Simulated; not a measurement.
Entries from a set of simulations; values are calculated unless marked as measured. Some values are withheld and marked by numbers in brackets.

```xyz
9
Lattice="6.102 0.000 0.000 -3.051 5.284 0.000 0.000 0.000 3.654" Properties=species:S:1:pos:R:3 pbc="T T T" subject="Magnetic state of CrNiAs from several starts" method="PBE; plane-wave spin-polarised DFT, collinear, PAW, self-consistent single point; PAW set soft_1 (and 2 further levels or steps)" program="unnamed code" settings_of_one_run="cutoff 420 eV, 8×8×8 k-mesh, Fermi-Dirac occupations, smearing width 0.05 eV, search for lower states off, start orbitals atoms, PAW set soft 1" cost="7 runs, 48 min in all on 4 threads of Arm Neoverse V1, shared host (the runs of this entry)" notes="Functional: PBE. The cell is a database entry; whether it is the phase that this substance takes at low temperature was not checked, so the results belong to this structure alone. The program’s own search for lower states was off in the run that this rests on." lowest_state_found="ferromagnetic (initial ferri ++++−−)" largest_site_moment_in_that_state="[1]" net_moment_a_cell_in_that_state="8.66 μB" next_state="ferrimagnetic, 30.0 meV a magnetic atom higher"
Cr    3.496    0.000    1.827
Cr    1.303    2.257    1.827
Cr   -1.748    3.027    1.827
Ni    1.535    0.000    0.000
Ni    2.284    3.955    0.000
Ni   -0.767    1.329    0.000
As    0.000    0.000    1.827
As    0.000    3.523    0.000
As    3.051    1.761    0.000
```

**Question.** What are the withheld values?

[1] largest site moment in that state (CrNiAs): 2.74 μB. Of the runs that finished, the ferromagnetic state from the start «ferri ++++−−» lies lowest, with moments up to 2.74 μB, 30 meV a magnetic atom below the next, a ferrimagnetic state.

[Logs and program files are shortened in this print: banners, set-up blocks, solver, clock and traceback lines can be left out without a mark of their own.]

[Logs are printed without paths, hosts, clocks, repeated set-up lines and the standing remarks that a program may print on its own settings, such as how far it seeks lower states.]

[Hosts, paths, dates, database ids (printed as entryN), source tags and the programs' standing remarks are cut or masked in the printed files.]

[Where a cell is said to come from a database of computed structures, the database is the Materials Project.]
